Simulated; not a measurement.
# Charge state −1 of H_i (bond centre, by F) in LiF (Fm-3m), part 2 of 2

Wanted: the geometry of H_i (bond centre, by F) at charge −1 in LiF (Fm-3m), and the states that it brings. We take a cell of 54 host atoms with 1 H put in.

Plane-wave PAW DFT, PBEsol and HSE06; relaxation and single points of a defect supercell at fixed charge in a uniform background.

So far: The structure; Relaxing the atoms, PBEsol.

### 3. Geometry, HSE06

Level of this step: plane-wave PAW DFT, HSE06; relaxation of all atoms of a supercell at fixed charge in a uniform background; PAW set soft_1.

A change of functional changes the forces, most of all where a carrier localises, so the structure is relaxed again under HSE06.

The sampling is now the zone centre alone.

Input file qm1.hrelax/input.yaml:

```yaml
crystal:
  checkpoint: "../qm1.relax.run"
  host: checkpoint
total_charge: -1
basis:
  ecutwfc: 420
  xc_grid: 2
hamiltonian:
  xc: hse06
  pseudopotentials: { kind: paw, paw: { folder: soft_1 } }
kpoints:
  mp_grid: { grid: [1, 1, 1] }
scf:
  occupations: { method: fixed }
  max_iter: 100
output:
  forces: true
  charged_corrections:
    epsilon: 2.09
    static_epsilon: 9.46
    defect_position: [0.416667, 0.583333, 0.583333]
relax:
  f_tol: 0.03
  max_steps: 40
  escape_saddle: false
checkpoint:
  read: "../qm1.relax.run"
  write: "../qm1.hrelax.run"
  compress: false
  write_wavefunctions: true
  write_every: 100000
```

The run is started by

```
$ dft run input.yaml --threads 4 --pin off --max-ram 14131MiB --backend cpu --events-out ev --progress --plain --runs-dir out
```

Numbers of over 12 decimals in the logs are rounded to 6 here.

The program printed:

```text
[...]
Warning: checkpoint.read: hamiltonian.xc differs: saved pbesol, current hse06; the SCF iterates under this deck's functional from the saved state
crystal.checkpoint: the structure is that of <dir>, a `relax` run, at its step 13: its result, under pbesol at a charge of -1 e; 55 atoms read, 0 with a starting moment; this deck's functional is hse06; crystal.structure_sha256 for this input is
exact exchange: scf.exx.singularity resolves to wigner_seitz, which cuts the screened interaction at the faces of the exchange supercell's Wigner-Seitz cell, so that each pair interacts once, at the shortest of its separations (the periodic images that this [...]
[...]
davidson cushion auto → on  (no smearing: the cushion is to keep the highest requested band from converging to the state above it; pin scf.eigensolver.cushion to override)
Crystal: 55 atoms, lattice volume = 434.138 Å³
Basis set: ecut = 420 eV, 8441 PW (Γ), exchange–correlation on 120×120×120 points (8 copies of the dense FFT grid, shifted against one another)
Bands: 191, of which v1, the nominal top of the filled ones, is band 136 counted from 1 (135 counted from 0)
Symmetry: 1 space group operations
[...]
k-points: 1
[...]
iter 1 solved again at ethr=2.22e-4 eV; its pass at ethr=1.00e-1 eV (dr2=6.05e-1 eV) is discarded
[...]
SCF iter   7: F=-27441.893397 eV  HF=-27441.893397 eV  |F-HF|=4.61e-8  |Δ(HF+E_count)|=   4.79e-7  Δρ=3.08e-6  dr2=1.61e-8  ethr=1.40e-10  ⟨swp⟩=4.0  Hψ=570  notcnv=0
SCF 1 converged in 7 iterations: F = -27441.893397 eV  dr2 = 1.61e-8
[...]
Exchange kernel: α = 0.2500, screened, ω = 0.2079 Å⁻¹, Wigner–Seitz truncation, v(0) = 756.1773 eV·Å³, q-mesh 1×1×1, nearest image of the exchange supercell L = 8.50 Å, pair-density grid 36×36×36, without the augmentation charges, whose exchange is taken in [...]
Frozen-core exchange: fock
[...]
SCF iter   7: F=-27440.847789 eV  HF=-27440.847830 eV  |F-HF|=4.14e-5  |Δ(HF+E_count)|=   6.98e-5  Δρ=2.24e-5  dr2=4.78e-6  ethr=4.59e-9  ⟨swp⟩=4.0  Hψ=696  notcnv=0
SCF 2 stopped early in 7 iterations: F = -27440.847789 eV  dr2 = 4.78e-6
  Residual-converged pass: ⟨swp⟩=3.0  Hψ=369  notcnv=0  max |occ|·‖R‖ = 5.8e-6 eV (tolerance 6.7e-6 eV)  dr2=4.78e-6  dr2_onsite=1.15e-7  max |Δocc| = 0.0e0
hybrid outer 1: dexx = +6.421e-2 eV, tail = 1.18e-4 eV
SCF iter   1: F=—  HF=-27440.849567 eV  |F-HF|=—  |Δ(HF+E_count)|=         —  Δρ=5.31e-5  dr2=8.37e-6  ethr=2.18e-7  ⟨swp⟩=3.0  Hψ=505  notcnv=0
[...]
SCF iter   4: F=-27440.849566 eV  HF=-27440.849566 eV  |F-HF|=5.49e-10  |Δ(HF+E_count)|=   1.99e-8  Δρ=7.63e-7  dr2=1.26e-9  ethr=4.06e-11  ⟨swp⟩=3.0  Hψ=509  notcnv=0
SCF 3 converged in 4 iterations: F = -27440.849566 eV  dr2 = 1.26e-9
[...]
hybrid outer 2: dexx = +1.273e-6 eV, tail = 3.27e-8 eV, Δε = 6.40e-4 eV (about 1.09e-5 eV left of the loop's levels), ΔF = 1.00e-3 eV/Å (tail 1.90e-4)
relax step   1: F+E_penalty+E_count = -27440.84956640 eV  Δ(F+E_penalty+E_count) = +0.000e0 eV  max|allowed force component| = 4.365e-2 eV/Å  Δτ_max = 0.0000 Å  (18 SCF iters, accepted)
[...]
SCF iter   6: F=-27440.850853 eV  HF=-27440.850853 eV  |F-HF|=4.48e-7  |Δ(HF+E_count)|=   1.33e-6  Δρ=6.61e-6  dr2=2.94e-7  ethr=2.03e-9  ⟨swp⟩=4.0  Hψ=507  notcnv=0
SCF 4 stopped early in 6 iterations: F = -27440.850853 eV  dr2 = 2.94e-7
[...]
hybrid outer 1: dexx = +5.534e-3 eV, tail = 7.57e-6 eV
SCF iter   1: F=—  HF=-27440.850673 eV  |F-HF|=—  |Δ(HF+E_count)|=         —  Δρ=1.21e-5  dr2=6.46e-7  ethr=1.39e-8  ⟨swp⟩=3.0  Hψ=450  notcnv=0
SCF iter   2: F=-27440.850673 eV  HF=-27440.850673 eV  |F-HF|=1.31e-10  |Δ(HF+E_count)|=   2.20e-7  Δρ=5.23e-6  dr2=4.74e-8  ethr=2.14e-10  ⟨swp⟩=5.0  Hψ=560  notcnv=0
SCF 5 converged in 2 iterations: F = -27440.850673 eV  dr2 = 4.74e-8
[...]
relax step   2: F+E_penalty+E_count = -27440.85067334 eV  Δ(F+E_penalty+E_count) = -1.107e-3 eV  max|allowed force component| = 2.250e-2 eV/Å  Δτ_max = 0.0038 Å  (8 SCF iters, accepted)
hybrid SCF converged: 2 outer / 8 inner (+0 warm-up), last move |dexx| = 1.25e-7 eV, tail = 9.92e-8 eV
Stability not checked: this state was not tested for a lower state beside it, because the functional holds exact exchange (a hybrid, or Hartree-Fock), whose exchange loop this test does not read (fock_operator; see scf.lower_state_search)
Free energy (F): -27440.850673 eV
[...]
Internal energy: -27440.850673 eV  (E = F + TS)
E sigma→0 (E₀):  -27440.850673 eV
Fermi energy:    4.710738 eV
[...]
--- Forces (eV/Å), atoms counted from 1 ---
  atom   1  Li    -0.00149500    -0.00182503    -0.00139595
  atom   2  F      0.00187432     0.00226873     0.00238443
  [... 9 atoms left out ...]
  atom  12  F      0.00026610    -0.00172373    -0.00238437
  [... 3 atoms left out ...]
  atom  16  F     -0.00011303    -0.00248723    -0.00165810
  [... 11 atoms left out ...]
  atom  28  F     -0.01076441    -0.01412853    -0.01258686
  atom  29  Li    -0.00783383    -0.00809151     0.01778383
  atom  30  F      0.01443135     0.01253728    -0.00677734
  [... 2 atoms left out ...]
  atom  33  Li    -0.00732138     0.01775213    -0.00820342
  [... 1 atom left out ...]
  atom  35  Li    -0.00774388     0.00634925     0.00672513
  [... 11 atoms left out ...]
  atom  47  Li     0.00489154    -0.00385717     0.00536831
  [... 3 atoms left out ...]
  atom  51  Li     0.00549663     0.00592227    -0.00478455
  [... 3 atoms left out ...]
  atom  55  H      0.00174478     0.00121202     0.00154176
  max |Σ_I F_I| component: 9.77e-4 eV/Å
--- Charged-cell corrections in eV (Makov–Payne, q = -1.000 e, ε = 9.460) ---
[...]
E_corr1          = +0.290309  (monopole, q²α_M/2εL)
[...]
--- Band table (eV) ---
[...]
guard bands above this table: 18 of the run's 191 bands. The solve was not asked for them (output.publish_guard_bands: true or output.eigenvalues: true publishes all)
--- Relaxed structure (2 steps of the walk, 2 accepted, 0 SCFs on fresh bases) ---
  F+E_penalty+E_count = -27440.85067334 eV   max|allowed force component| = 2.250e-2 eV/Å
  atoms:
    - { symbol: Li, position: [-0.003212, -0.000151, -0.001691] }
    - { symbol: F, position: [0.163685, 0.166738, 0.165204] }
    [... 9 atoms left out ...]
    - { symbol: F, position: [0.163012, 0.500184, 0.833129] }
    [... 3 atoms left out ...]
    - { symbol: F, position: [0.163074, 0.834641, 0.498648] }
    [... 11 atoms left out ...]
    - { symbol: F, position: [0.479700, 0.481743, 0.480438] }
    - { symbol: Li, position: [0.330123, 0.333143, 0.663219] }
    - { symbol: F, position: [0.478907, 0.481840, 0.887977] }
    [... 2 atoms left out ...]
    - { symbol: Li, position: [0.330203, 0.664652, 0.331687] }
    [... 1 atom left out ...]
    - { symbol: Li, position: [0.339454, 0.664633, 0.663100] }
    [... 11 atoms left out ...]
    - { symbol: Li, position: [0.660254, 0.344623, 0.662105] }
    [... 3 atoms left out ...]
    - { symbol: Li, position: [0.660446, 0.663981, 0.342600] }
    [... 3 atoms left out ...]
    - { symbol: H, position: [0.579515, 0.584889, 0.582821] }
```

Elapsed: 40 s, on 4 threads of Arm Neoverse V2, shared host; peak memory 0.96 GiB; 2.3 min of CPU time.

Hardly anything moved in the relaxation; the energy changed by under 0.2 meV an atom.

The largest force component ends at 0.0225 eV/Å, within the tolerance of 0.03 eV/Å. The energy fell by 0.00 eV.

Neighbours of H55 at the end:

```csv
atom,distance (Å)
Li35,1.666
Li53,1.666
Li51,1.667
Li47,1.667
F34,2.117
F30,2.118
F28,2.119
F46,2.122
```

### 4. Single point

This run also reports how far each state near the gap is spread.

Input file qm1.hyb/input.yaml:

```yaml
crystal:
  checkpoint: "../qm1.hrelax.run"
  host: checkpoint
total_charge: -1
basis:
  ecutwfc: 420
  xc_grid: 2
hamiltonian:
  xc: hse06
  pseudopotentials: { kind: paw, paw: { folder: soft_1 } }
kpoints:
  mp_grid: { grid: [1, 1, 1] }
scf:
  occupations: { method: fixed }
  max_iter: 100
output:
  forces: true
  charged_corrections:
    epsilon: 2.09
    static_epsilon: 9.46
    defect_position: [0.416667, 0.583333, 0.583333]
  eigenvalues: true
  eigenstates: { localisation: true }
  populations: true
checkpoint:
  read: "../qm1.hrelax.run"
  write: "../qm1.hyb.run"
  compress: false
  write_wavefunctions: false
  write_every: 100000
```

The program printed:

```text
[...]
Crystal: 55 atoms, lattice volume = 434.138 Å³
Basis set: ecut = 420 eV, 8441 PW (Γ), exchange–correlation on 120×120×120 points (8 copies of the dense FFT grid, shifted against one another)
Bands: 191, of which v1, the nominal top of the filled ones, is band 136 counted from 1 (135 counted from 0)
Symmetry: 1 space group operations
[...]
k-points: 1
[...]
Stability of the state it starts from, as read at its close in the unpolarized treatment: not read, because the functional holds exact exchange (a hybrid, or Hartree-Fock), whose exchange loop this test does not read (fock_operator)
[...]
Frozen-core exchange: fock
[...]
SCF iter   2: F=-27440.850673 eV  HF=-27440.850673 eV  |F-HF|=1.61e-9  |Δ(HF+E_count)|=  2.62e-10  Δρ=2.64e-6  dr2=8.11e-9  ethr=1.32e-11  ⟨swp⟩=3.0  Hψ=468  notcnv=0
SCF 1 converged in 2 iterations: F = -27440.850673 eV  dr2 = 8.11e-9
[...]
[... 3 atoms left out ...]
  atom  51  Li     0.00547538     0.00590665    -0.00477554
  [... 3 atoms left out ...]
  atom  55  H      0.00169111     0.00118577     0.00150815
  max |Σ_I F_I| component: 6.75e-5 eV/Å
--- Charged-cell corrections in eV (Makov–Payne, q = -1.000 e, ε = 2.090 of the electrons, 9.460 with the ions) ---
[...]
E_corr1          = +1.314032  (monopole, q²α_M/2εL)
  F Makov-Payne    = n/a  (the rows are of the electrons' constant alone; dft place-levels tells what screens the charge)
[...]
--- Band table (eV) ---
[...]
--- Löwdin populations: 55 sites ---
  site symbol       q [e]
     0     Li      2.2111
     1      F      7.7439
  [... 9 atoms left out ...]
    11      F      7.7442
  [... 3 atoms left out ...]
    15      F      7.7442
  [... 11 atoms left out ...]
    27      F      7.7589
    28     Li      2.2118
    29      F      7.7590
  [... 2 atoms left out ...]
    32     Li      2.2117
  [... 1 atom left out ...]
    34     Li      2.2352
  [... 11 atoms left out ...]
    46     Li      2.2350
  [... 3 atoms left out ...]
    50     Li      2.2350
  [... 3 atoms left out ...]
    54      H      1.6703
  spilling = 0.005001 (of n_electrons = 272.000000)
[key lines of the parts left out:]
Free energy (F): -27440.850673 eV
Fermi energy:    4.710758 eV
```

The job ended after 19 s (4 threads; peak memory 0.96 GiB).

From eigenstates.tsv, first k-point; energies on the run's zero. The participation number counts the atoms that a state is spread over, of 55; bands count from 0.

```csv
spin,band,energy (eV),occupation,participation,largest share on,share
both,130,-0.435,2.00,9.9,F46,0.17
both,131,-0.431,2.00,8.5,F34,0.19
both,132,-0.163,2.00,6.4,F46,0.30
both,133,-0.153,2.00,7.5,F30,0.23
both,134,-0.147,2.00,6.0,F34,0.32
both,135,4.711,2.00,2.8,H55,0.58
both,136,10.986,0.00,49.3,F14,0.03
both,137,12.309,0.00,39.8,F16,0.04
both,138,12.312,0.00,41.8,F30,0.04
both,139,12.313,0.00,35.9,F40,0.05
both,140,12.469,0.00,40.3,F54,0.07
```

Under HSE06 at the zone centre alone, the highest filled state is spread over 3 of 55 atoms, and the lowest empty one, 6.28 eV above it, is spread over 49 of 55 atoms.

Löwdin populations of the atoms near the centre, and their excess over far atoms of the same element, which can also hold differences between inequivalent host sites (the log counts sites from 0):

```csv
atom,distance from the centre (Å),electrons,excess
Li35,0.97,2.235,0.024
F28,1.27,7.759,0.014
H55,1.39,1.670,-
Li47,2.16,2.235,0.024
Li51,2.17,2.235,0.024
F12,2.26,7.744,-0.001
F16,2.27,7.744,-0.001
Li29,2.27,2.212,0.000
```

### 5. Single point

The energy is taken again at one point at (¼, ¼, ¼), on the same structure.

The sampling is now one point at (¼, ¼, ¼).

qm1.hybq/input.yaml, as its differences from qm1.hyb/input.yaml of step 4:

```diff
@@ -11,3 +11,3 @@
 kpoints:
-  mp_grid: { grid: [1, 1, 1] }
+  mp_grid: { grid: [1, 1, 1], shift: [0.25, 0.25, 0.25] }
 scf:
@@ -22,7 +22,5 @@
   eigenvalues: true
-  eigenstates: { localisation: true }
-  populations: true
 checkpoint:
   read: "../qm1.hrelax.run"
-  write: "../qm1.hyb.run"
+  write: "../qm1.hybq.run"
   compress: false
```

The program printed:

```text
[...]
Warning: kpoints.mp_grid.shift: disabling space-group detection — at a shift other than 0 and half a step a hybrid functional's run that is held to the crystal's symmetry can end above its lowest state, and by default nothing tells of it, so the full k-mesh [...]
[...]
Crystal: 55 atoms, lattice volume = 434.138 Å³
Basis set: ecut = 420 eV, 8441 PW (Γ), exchange–correlation on 120×120×120 points (8 copies of the dense FFT grid, shifted against one another)
Bands: 191, of which v1, the nominal top of the filled ones, is band 136 counted from 1 (135 counted from 0)
Symmetry: 1 space group operations
k-points: 1
[...]
SCF iter   4: F=-27442.132305 eV  HF=-27442.132621 eV  |F-HF|=3.17e-4  |Δ(HF+E_count)|=   1.31e-3  Δρ=7.15e-4  dr2=1.13e-3  ethr=3.02e-6  ⟨swp⟩=3.0  Hψ=422  notcnv=0
SCF 1 stopped early in 4 iterations: F = -27442.132305 eV  dr2 = 1.13e-3
[...]
Frozen-core exchange: fock
[...]
Fermi energy:    4.749147 eV
[...]
--- Forces (eV/Å), atoms counted from 1 ---
  atom   1  Li    -0.00143534    -0.00174435    -0.00131676
  atom   2  F      0.00173402     0.00213828     0.00223609
  [... 9 atoms left out ...]
  atom  12  F      0.00228394    -0.00199212    -0.00576905
  [... 3 atoms left out ...]
  atom  16  F      0.00195045    -0.00587500    -0.00195012
  [... 11 atoms left out ...]
  atom  28  F     -0.01684168    -0.02073063    -0.01906747
  atom  29  Li    -0.00768190    -0.00791728     0.01982071
  atom  30  F      0.00430064     0.00237357    -0.00599210
  [... 2 atoms left out ...]
  atom  33  Li    -0.00715990     0.01978424    -0.00802637
  [... 1 atom left out ...]
  atom  35  Li    -0.01395715     0.01232319     0.01270314
  [... 11 atoms left out ...]
  atom  47  Li     0.01081718    -0.00987775     0.01129301
  [... 3 atoms left out ...]
  atom  51  Li     0.01142617     0.01186056    -0.01084754
  [... 3 atoms left out ...]
  atom  55  H      0.01425234     0.01403308     0.01428109
  max |Σ_I F_I| component: 5.25e-5 eV/Å
[...]
E_corr1          = +1.314032  (monopole, q²α_M/2εL)
[...]
--- Band table (eV) ---
[...]
[key lines of the parts left out:]
Free energy (F): -27441.052731 eV
```

It took 56 s on 4 threads; peak memory 1.1 GiB.

Under HSE06 at one point at (¼, ¼, ¼) the largest force component on this structure is 0.02 eV/Å. Filled and empty levels lie 6.43 eV apart.

From the caveats of place-levels on the HSE06 run of this state at one point at (¼, ¼, ¼), each cut to its opening words:

- charge −1: how wide its charge is, is not read beside other atoms or cores, and a band state would take no correction
- charge −1: its alignment with the host at atomic sites is doubtful: the cell is too small to show whether the defect's potential has decayed: take a larger one

### 6. Summary of results

| Property | Result |
| --- | --- |
| charge | −1 |
| total moment | none, the run has no spin polarisation |
| energy gained in the first finished relaxation of this state as set up | 8.54 eV, from the start as set up |
| largest displacement from the places given at the start (HSE06) | 1.41 Å, counted against the far atoms |
| neighbours of H55 (HSE06) | Li 1.67, Li 1.67, Li 1.67, Li 1.67, F 2.12, F 2.12, F 2.12, F 2.12 Å |
| correction by place-levels, image charge and alignment (HSE06) | 0.29 eV |
| highest filled state at the first k-point | spread over 3 of 55 atoms |
| lowest empty state at the first k-point | 6.28 eV above it, spread over 49 of 55 atoms |

What this shows: At charge −1 the cell relaxes by 8.54 eV from its start (a figure that depends in part on that start) in its first finished relaxation; after the last one (HSE06) atoms stand up to 1.41 Å from the places given at the start; at the first k-point the highest filled state is spread over 3 of 55 atoms and the lowest empty one lies 6.28 eV above it. place-levels (HSE06) holds charge −1 at 0 μB, and puts (0/−1) at 6.86 eV (no change of the lowest state) above the valence top, with a gap of 11.55 eV. The energy fell by 8.544 eV from the randomly displaced start; against the sites as typed, H55 ends farthest off, by 1.39 Å, once the mean shift is taken out. H55 ends 1.39 Å from where it was put, so the defect's name tells the start alone. What this leaves open: one k-point off the zone centre stands for the whole zone; the images are only 8.5 Å apart.

[Logs are printed without paths, hosts, clocks, repeated set-up lines and the standing remarks that a program may print on its own settings, such as how far it seeks lower states.]

[Hosts, paths, dates, database ids (printed as entryN), source tags and the programs' standing remarks are cut or masked in the printed files.]

[A defect's name tells the site on which it was built; relaxed atoms can leave that site.]

[For some hosts the program warned that the k-mesh of the response run may be too coarse for force constants and the static dielectric constant; such warnings are not shown here.]
